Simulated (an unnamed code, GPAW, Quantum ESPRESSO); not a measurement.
# Monolayer T-TaS2: surface electronic structure, part 4 of 9

Aim: the bands that angle-resolved photoemission would see on monolayer T-TaS2, and the vacuum level. The plain 1×1 cell leaves out the charge-density wave that the real sheet forms. Spin–orbit coupling is left out of the bands unless a step names it.

unnamed code, Quantum ESPRESSO 7.5 and GPAW 26.7.0; DFT, LDA, plane-wave PAW, default files, scalar-relativistic (the session's first sound run).

So far, work function, upper face (eV): step 3 (relaxing the atoms) 5.10.

**4. Bands by layer (continued)**

Regions along c: top from 10.2 to 14.5 Å, middle from 8.4 to 9.6 Å.

States with weight above 0.08 nearest the zero at K of the zone, within the window kept, -7.0 to 4.6 eV (levels that the program groups as degenerate share a row):

```
E (eV)  weight, total  weight, top  weight, middle  spin
 -5.46           2.00         0.53            0.37  down
 -5.46           2.00         0.53            0.37    up
 -3.64           2.00         0.54            0.58  down
 -3.64           2.00         0.54            0.58    up
 -3.51           1.00         0.39            0.04  down
 -3.51           1.00         0.39            0.04    up
  1.57           1.00         0.06            0.60  down
  1.57           1.00         0.06            0.60    up
  1.69           2.00         0.34            0.99  down
  1.69           2.00         0.34            0.99    up
```

States with weight above 0.08 nearest the zero at Γ of the zone, within the window kept, -7.0 to 4.6 eV (levels that the program groups as degenerate share a row):

```
E (eV)  weight, total  weight, top  weight, middle  spin
 -3.86           2.00         0.33            0.80  down
 -3.86           2.00         0.33            0.80    up
 -2.74           1.00         0.30            0.12  down
 -2.74           1.00         0.30            0.12    up
 -0.53           2.00         0.75            0.07  down
 -0.53           2.00         0.75            0.07    up
  0.13           2.00         0.15            1.10  down
  0.13           2.00         0.15            1.10    up
  0.28           1.00         0.23            0.25  down
  0.28           1.00         0.23            0.25    up
```

States with weight above 0.08 nearest the zero at M of the zone, within the window kept, -7.0 to 4.6 eV (levels that the program groups as degenerate share a row):

```
E (eV)  weight, total  weight, top  weight, middle  spin
 -2.79           1.00         0.30            0.20  down
 -2.79           1.00         0.30            0.20    up
 -1.81           1.00         0.35            0.07  down
 -1.81           1.00         0.35            0.07    up
 -1.24           1.00         0.20            0.32  down
 -1.24           1.00         0.20            0.32    up
  2.77           1.00         0.01            0.84  down
  2.77           1.00         0.01            0.84    up
  3.38           1.00         0.06            0.64  down
  3.38           1.00         0.06            0.64    up
```

The largest force component on a free atom is 0.154 eV/Å. The relaxation held a dispersion term that this run leaves out, so the two needn't agree; the term doesn't enter the levels. The work function differs by 0.14 eV from that of the relaxation's coarser mesh, a measure of the mesh error. The starting moments died away, so the state found is non-magnetic. At the Fermi level the DOS is 1.50 states/eV a cell, and on the broadened curves Ta 5d holds 66 % of the total there.

**5. The same cell in Quantum ESPRESSO**

This step: DFT, LDA, plane waves, ultrasoft GBRV pseudopotentials, scalar-relativistic (Quantum ESPRESSO 7.5).

The main run's cell is run in Quantum ESPRESSO, with other potentials, to see which digits hang on the program.

Contents of scf.in:

```
&control
  calculation = 'scf'
  prefix = 'pes'
  outdir = './tmp'
  pseudo_dir = './pp'
  tprnfor = .true.
/
&system
  ibrav = 0
  nat = 3
  ntyp = 2
  ecutwfc = 40.0
  ecutrho = 200.0
  occupations = 'smearing'
  nbnd = 21
  smearing = 'fd'
  degauss = 0.00147
  nspin = 2
  starting_magnetization(2) = -0.046
/
&electrons
  conv_thr = 1.8e-08
  mixing_beta = 0.3
  electron_maxstep = 120
  mixing_mode = 'local-TF'
/
ATOMIC_SPECIES
S 32.0600 s_lda_v1.4.uspp.F.UPF
Ta 180.9479 ta_lda_v1.uspp.F.UPF
CELL_PARAMETERS angstrom
 3.283679983 -0.000000000 -0.000000000
 -1.641839992 2.843750284 0.000000000
 -0.000000000 -0.000000000 18.048333333
ATOMIC_POSITIONS crystal
S 0.333333333 0.666666667 0.584482302
Ta 0.666666667 0.333333333 0.500000000
S -0.000000000 -0.000000000 0.415517698
K_POINTS automatic
12 12 1 0 0 0
```

On the command line:

```console
$ OMP_NUM_THREADS=1 mpirun -n 4 pw.x -nk 4 -in scf.in > scf.out
```

Numbers of over 12 decimals in the logs are rounded to 6 here.

The program printed:

```text
Program PWSCF v.7.5 starts

     This program is part of the open-source Quantum ESPRESSO suite
     for quantum simulation of materials; please cite
         "P. Giannozzi et al., J. Phys.:Condens. Matter 21 395502 (2009);
         "P. Giannozzi et al., J. Phys.:Condens. Matter 29 465901 (2017);
         "P. Giannozzi et al., J. Chem. Phys. 152 154105 (2020);
          URL
     in publications or presentations arising from this work. More details at

     Parallel version (MPI & OpenMP), running on       4 processor cores
     Number of MPI processes:                 4
     Threads/MPI process:                     1

     MPI processes distributed on     1 nodes
     54708 MiB available memory on the printing compute node when the environment starts

     Current dimensions of program PWSCF are:
     Max number of different atomic species (ntypx) = 10
     Max number of k-points (npk) =  40000
     Max angular momentum in pseudopotentials (lmaxx) =  4
     Message from routine setup:
     using ibrav=0 with symmetry is DISCOURAGED, use correct ibrav instead

     K-points division:     npool     =       4
     Subspace diagonalization in iterative solution of the eigenvalue problem:
     a serial algorithm will be used

     G-vector sticks info
     --------------------
     sticks:   dense  smooth     PW     G-vecs:    dense   smooth      PW
     Sum         517     433    121                54117    38945    6483

     Using Slab Decomposition

     bravais-lattice index     =            0
     lattice parameter (alat)  =       6.2053  a.u.
     unit-cell volume          =    1137.3287 (a.u.)^3
     number of atoms/cell      =            3
     number of atomic types    =            2
     number of electrons       =        25.00
     number of Kohn-Sham states=           21
     kinetic-energy cutoff     =      40.0000  Ry
     charge density cutoff     =     200.0000  Ry
     scf convergence threshold =      1.8E-08
     mixing beta               =       0.3000
     number of iterations used =            8  local-TF  mixing
     Exchange-correlation= SLA  PZ   NOGX NOGC
                           (   1   1   0   0   0   0   0)

     celldm(1)=   6.205256  celldm(2)=   0.000000  celldm(3)=   0.000000
     celldm(4)=   0.000000  celldm(5)=   0.000000  celldm(6)=   0.000000

     crystal axes: (cart. coord. in units of alat)
               a(1) = (   1.000000  -0.000000  -0.000000 )
               a(2) = (  -0.500000   0.866025   0.000000 )
               a(3) = (  -0.000000  -0.000000   5.496374 )

     reciprocal axes: (cart. coord. in units 2 pi/alat)
               b(1) = (  1.000000  0.577350  0.000000 )
               b(2) = (  0.000000  1.154701  0.000000 )
               b(3) = (  0.000000  0.000000  0.181938 )

     PseudoPot. # 1 for S  read from file:
     ./pp/s_lda_v1.4.uspp.F.UPF
     Pseudo is Ultrasoft + core correction, Zval =  6.0
     Generated by new atomic code, or converted to UPF format
     Using radial grid of  907 points,  6 beta functions with:
                l(1) =   0
                l(2) =   0
                l(3) =   1
                l(4) =   1
                l(5) =   2
                l(6) =   2
     Q(r) pseudized with  8 coefficients,  rinner =    1.300   1.300   1.300
                                                       1.300   1.300

     PseudoPot. # 2 for Ta read from file:
     ./pp/ta_lda_v1.uspp.F.UPF
     Pseudo is Ultrasoft + core correction, Zval = 13.0
     Generated by new atomic code, or converted to UPF format
     Using radial grid of  921 points,  7 beta functions with:
                l(1) =   0
                l(2) =   0
                l(3) =   1
                l(4) =   1
                l(5) =   2
                l(6) =   2
                l(7) =   3
     Q(r) pseudized with  6 coefficients,  rinner =    1.300   1.300   1.300
                                                       1.300   1.300   1.300
                                                       1.300

     atomic species   valence    mass     pseudopotential
     S                 6.00    32.06000     S ( 1.00)
     Ta               13.00   180.94790     Ta( 1.00)

     Starting magnetic structure
     atomic species   magnetization
     S               0.000
     Ta             -0.046

     12 Sym. Ops., with inversion, found ( 6 have fractional translation)

   Cartesian axes

     site n.     atom                  positions (alat units)
         1        S      tau(   1) = (  -0.0000000   0.5773503   3.2125333  )
         2        Ta     tau(   2) = (   0.5000000   0.2886751   2.7481870  )
         3        S      tau(   3) = (   0.0000000   0.0000000   2.2838407  )

     number of k points=    19  Fermi-Dirac smearing, width (Ry)=  0.0015
                       cart. coord. in units 2pi/alat
        k(    1) = (   0.0000000   0.0000000   0.0000000), wk =   0.0069444
        k(    2) = (   0.0000000   0.0962250   0.0000000), wk =   0.0416667
        k(    3) = (   0.0000000   0.1924501   0.0000000), wk =   0.0416667
        k(    4) = (   0.0000000   0.2886751   0.0000000), wk =   0.0416667
        k(    5) = (   0.0000000   0.3849002   0.0000000), wk =   0.0416667
        k(    6) = (   0.0000000   0.4811252   0.0000000), wk =   0.0416667
        k(    7) = (   0.0000000  -0.5773503   0.0000000), wk =   0.0208333
        k(    8) = (   0.0833333   0.1443376   0.0000000), wk =   0.0416667
        k(    9) = (   0.0833333   0.2405626   0.0000000), wk =   0.0833333
        k(   10) = (   0.0833333   0.3367877   0.0000000), wk =   0.0833333
        k(   11) = (   0.0833333   0.4330127   0.0000000), wk =   0.0833333
        k(   12) = (   0.0833333   0.5292377   0.0000000), wk =   0.0833333
        k(   13) = (   0.1666667   0.2886751   0.0000000), wk =   0.0416667
        k(   14) = (   0.1666667   0.3849002   0.0000000), wk =   0.0833333
        k(   15) = (   0.1666667   0.4811252   0.0000000), wk =   0.0833333
        k(   16) = (   0.1666667   0.5773503   0.0000000), wk =   0.0416667
        k(   17) = (   0.2500000   0.4330127   0.0000000), wk =   0.0416667
        k(   18) = (   0.2500000   0.5292377   0.0000000), wk =   0.0833333
        k(   19) = (   0.3333333   0.5773503   0.0000000), wk =   0.0138889

     Dense  grid:    54117 G-vectors     FFT dimensions: (  27,  27, 160)

     Smooth grid:    38945 G-vectors     FFT dimensions: (  27,  27, 144)

     Generating pointlists ...
[...]
negative rho (up, down):  4.858E-02 4.858E-02

     total energy              =    -190.33008824 Ry
     estimated scf accuracy    <       0.00000009 Ry

     total magnetization       =    -0.00 Bohr mag/cell
     absolute magnetization    =     0.00 Bohr mag/cell

     iteration # 13     ecut=    40.00 Ry     beta= 0.30
     Davidson diagonalization with overlap
     ethr =  3.52E-10,  avg # of iterations =  4.3

     negative rho (up, down):  4.858E-02 4.858E-02

     total energy              =    -190.33008833 Ry
     estimated scf accuracy    <       0.00000003 Ry

     total magnetization       =    -0.00 Bohr mag/cell
     absolute magnetization    =     0.00 Bohr mag/cell

     iteration # 14     ecut=    40.00 Ry     beta= 0.30
     Davidson diagonalization with overlap
     ethr =  1.05E-10,  avg # of iterations =  2.0

     negative rho (up, down):  4.858E-02 4.858E-02

     Magnetic moment per site  (integrated on atomic sphere of radius R)
     atom   1 (R=0.306)  charge=  4.2482  magn=  0.0000
     atom   2 (R=0.306)  charge=  9.5361  magn= -0.0000
     atom   3 (R=0.306)  charge=  4.2482  magn=  0.0000

     End of self-consistent calculation

 ------ SPIN UP ------------

          k = 0.0000 0.0000 0.0000 (  4893 PWs)   bands (ev):

   -68.5916 -35.0902 -35.0101 -35.0101 -14.9006 -13.2846  -6.4446  -3.8130
    -3.8130  -2.7109  -0.4952  -0.4952   0.1777   0.1777   0.3229   4.2879
     4.2879   4.5227   4.7996   5.3449   5.7026

          k = 0.0000 0.0962 0.0000 (  4855 PWs)   bands (ev):

   -68.5904 -35.0854 -35.0349 -35.0155 -14.7853 -13.2697  -6.3077  -4.2088
    -3.7536  -2.3804  -1.4045  -0.9890   0.1763   0.6983   0.7377   3.8930
     4.2491   4.7135   4.9889   5.5613   6.2149

          k = 0.0000 0.1925 0.0000 (  4849 PWs)   bands (ev):

   -68.5872 -35.1029 -35.0722 -35.0310 -14.4583 -13.2271  -5.9275  -4.7790
    -3.6276  -2.8318  -2.0140  -1.5597  -0.1054   1.2350   1.3450   3.4840
     4.2442   5.1588   5.4754   6.0752   7.0891

          k = 0.0000 0.2887 0.0000 (  4853 PWs)   bands (ev):

   -68.5829 -35.1947 -35.0541 -35.0521 -13.9843 -13.1538  -5.5590  -5.0188
    -4.1876  -3.5793  -2.0779  -1.8646  -0.5661   1.7026   1.8383   3.7173
     4.4003   5.7894   6.1394   6.7002   7.0809

          k = 0.0000 0.3849 0.0000 (  4867 PWs)   bands (ev):

   -68.5785 -35.2849 -35.0733 -35.0358 -13.5289 -12.9860  -5.9162  -5.1369
    -4.4652  -3.6862  -2.5264  -1.8859  -0.9337   2.2516   2.2593   4.4981
     4.6373   5.9536   6.3733   6.6204   7.2530

          k = 0.0000 0.4811 0.0000 (  4872 PWs)   bands (ev):

   -68.5753 -35.3499 -35.0886 -35.0225 -13.3348 -12.6411  -6.6695  -5.1361
    -4.2487  -3.8265  -2.8243  -1.8119  -1.1257   2.6336   2.9410   4.8138
     4.9543   5.4889   5.7754   7.4222   8.0109

          k = 0.0000-0.5774 0.0000 (  4876 PWs)   bands (ev):

   -68.5741 -35.3735 -35.0941 -35.0178 -13.2982 -12.4513  -7.0012  -4.9340
    -4.4597  -3.8844  -2.7630  -1.7774  -1.1973   2.8117   3.4256   4.7083
     4.8749   4.8918   6.6016   7.0847   8.4238

          k = 0.0833 0.1443 0.0000 (  4849 PWs)   bands (ev):

   -68.5883 -35.0800 -35.0765 -35.0274 -14.5637 -13.2413  -6.0447  -4.6373
    -3.6876  -2.2681  -2.1498  -1.6041   0.2392   0.8360   1.2958   3.6688
     4.0653   5.0228   5.3261   5.9216   6.9075

          k = 0.0833 0.2406 0.0000 (  4854 PWs)   bands (ev):

[...]
4.0678   5.5430   5.9220   6.4742   7.6446

          k = 0.0833 0.3368 0.0000 (  4844 PWs)   bands (ev):

[...]
4.5942   6.2423   6.5788   6.9041   7.1676

          k = 0.0833 0.4330 0.0000 (  4867 PWs)   bands (ev):

[...]
5.2508   5.8862   6.3931   7.1623   7.8231

          k = 0.0833 0.5292 0.0000 (  4876 PWs)   bands (ev):

[...]
4.9696   5.5143   6.5049   7.7657   8.2118

          k = 0.1667 0.2887 0.0000 (  4866 PWs)   bands (ev):

[...]
4.5442   6.1315   6.6040   7.0532   7.4448

          k = 0.1667 0.3849 0.0000 (  4870 PWs)   bands (ev):

[...]
5.2859   6.6571   6.9867   7.3402   7.7121

          k = 0.1667 0.4811 0.0000 (  4863 PWs)   bands (ev):

[...]
5.4701   6.3821   6.8706   7.7015   8.2901

          k = 0.1667 0.5774 0.0000 (  4866 PWs)   bands (ev):

[...]
5.1250   6.3332   6.9130   8.3258   8.6583

          k = 0.2500 0.4330 0.0000 (  4842 PWs)   bands (ev):

[...]
------ SPIN DOWN ----------

[...]
k = 0.0000-0.5774 0.0000 (  4876 PWs)   bands (ev):

[...]
k = 0.0833 0.5292 0.0000 (  4876 PWs)   bands (ev):

[...]
4.9696   5.5143   6.5049   7.7656   8.2119

          k = 0.1667 0.2887 0.0000 (  4866 PWs)   bands (ev):

[...]
4.5442   6.1315   6.6040   7.0532   7.4447

          k = 0.1667 0.3849 0.0000 (  4870 PWs)   bands (ev):

[...]
5.2859   6.6571   6.9867   7.3402   7.7121

          k = 0.1667 0.4811 0.0000 (  4863 PWs)   bands (ev):

[...]
5.4701   6.3820   6.8706   7.7015   8.2901

          k = 0.1667 0.5774 0.0000 (  4866 PWs)   bands (ev):

   -68.5731 -35.3428 -35.1525 -35.0134 -13.0871 -12.5201  -6.5780  -5.1837
    -4.2838  -3.8913  -3.4931  -2.8464   0.1036   2.4540   2.8225   4.0132
     5.1250   6.3332   6.9130   8.3258   8.6583

          k = 0.2500 0.4330 0.0000 (  4842 PWs)   bands (ev):

   -68.5741 -35.3048 -35.1653 -35.0176 -12.9476 -12.8689  -5.9156  -5.3748
    -4.2266  -3.9645  -3.8615  -2.7929   0.9263   1.1117   3.1319   3.5678
     5.7031   6.6963   7.3721   7.4951   8.2444

          k = 0.2500 0.5292 0.0000 (  4846 PWs)   bands (ev):

   -68.5725 -35.3078 -35.2030 -35.0111 -12.8905 -12.6372  -6.0757  -5.3596
    -4.6740  -3.8790  -3.6852  -3.1133   0.8659   1.7661   2.5934   3.9461
     5.2949   6.6120   7.4749   8.2499   9.2076

          k = 0.3333 0.5774 0.0000 (  4830 PWs)   bands (ev):

   -68.5720 -35.2629 -35.2629 -35.0086 -12.7141 -12.7141  -5.5631  -5.4226
    -5.4226  -3.6051  -3.6051  -3.4706   1.6092   1.7278   1.7278   4.6348
     4.6348   6.4672   8.4112   8.7672   8.7672

     the Fermi energy is     0.0412 ev

!    total energy              =    -190.33008834 Ry
     estimated scf accuracy    <          7.2E-09 Ry
     smearing contrib. (-TS)   =      -0.00016840 Ry
     internal energy E=F+TS    =    -190.32991994 Ry

     The total energy is F=E-TS. E is the sum of the following terms:
     one-electron contribution =    -824.78615727 Ry
     hartree contribution      =     412.53357990 Ry
     xc contribution           =     -58.97574009 Ry
     ewald contribution        =     280.89839753 Ry

     total magnetization       =    -0.00 Bohr mag/cell
     absolute magnetization    =     0.00 Bohr mag/cell

     convergence has been achieved in  14 iterations

     negative rho (up, down):  4.858E-02 4.858E-02

     Forces acting on atoms (cartesian axes, Ry/au):

     atom    1 type  1   force =     0.00000000    0.00000000    0.00653032
     atom    2 type  2   force =     0.00000000    0.00000000    0.00000000
     atom    3 type  1   force =     0.00000000    0.00000000   -0.00653032

     Total force =     0.009235     Total SCF correction =     0.000248

     XML data file, charge density, pseudopotentials, collected wavefunctions

     Called by init_run:

     Called by electrons:

     Called by c_bands:

     Called by *egterg:

     Called by h_psi:

     General routines

     Parallel routines

=------------------------------------------------------------------------------=
   JOB DONE.
=------------------------------------------------------------------------------=
```

Numbers from this step:

| Item | Value |
| --- | --- |
| free energy | -2589.5728 eV |
| Fermi energy | 0.04121 eV |

**6. Quantum ESPRESSO: planar potential**

pp.x writes the bare plus Hartree potential and average.x takes its planar mean, whose flat part in the vacuum is the vacuum level.

Contents of pp.in:

```
&inputpp
  prefix = 'pes'
  outdir = './tmp'
  filplot = 'v.dat'
  plot_num = 11
/
```

Contents of average.in:

```
1
v.dat
1.0
400
3
3.779
```

On the command line:

```console
$ OMP_NUM_THREADS=1 pp.x -in pp.in > pp.out
$ OMP_NUM_THREADS=1 average.x < average.in > average.out
```

The program printed:

```text
[banner, memory and clock lines left out]
Program POST-PROC v.7.5 starts

          URL

     ./tmp/pes.save/

     IMPORTANT: XC functional enforced from input :
     Exchange-correlation= PZ
                           (   1   1   0   0   0   0   0)
     Any further DFT definition will be discarded
     Please, verify this is what you really want

     G-vector sticks info

     negative rho (up, down):  4.858E-02 4.858E-02

     Calling punch_plot, plot_num =  11
     Writing data to file  v.dat
     Message from routine chdens:
     namelist plot not found or invalid, exiting

Note: The following floating-point exceptions are signalling: IEEE_DENORMAL
```

This step gave:

- work function, upper face: 5.245 eV
- work function, lower face: 5.245 eV

From the Fermi level. Planar mean, electrostatic potential against z:

z (Å), planar mean, electrostatic potential (eV) and a bar from the least value:
```
        0        5.2 ##############################
        1        5.2 ##############################
        2        5.2 ##############################
        3        5.2 ##############################
        4        5.2 ##############################
        5        5.2 ##############################
        6        4.8 #############################
        7       -4.1 #########
        8       -8.1 
        9       -7.4 ##
       10       -7.6 #
       11       -5.3 ######
       12        4.8 #############################
       13        5.2 ##############################
       14        5.2 ##############################
       15        5.2 ##############################
       16        5.2 ##############################
       17        5.2 ##############################
       18        5.2 ##############################
```

[end of part 4 of 9]

[Logs are printed without paths, hosts, clocks, repeated set-up lines and the standing remarks that a program may print on its own settings, such as how far it seeks lower states.]

[Hosts, paths, dates, database ids (printed as entryN), source tags and the programs' standing remarks are cut or masked in the printed files.]

[Maps of the electrostatic potential energy from the unnamed code leave out the sawtooth potential of an applied field or a dipole correction, so their vacuum need not be flat; work functions include it.]
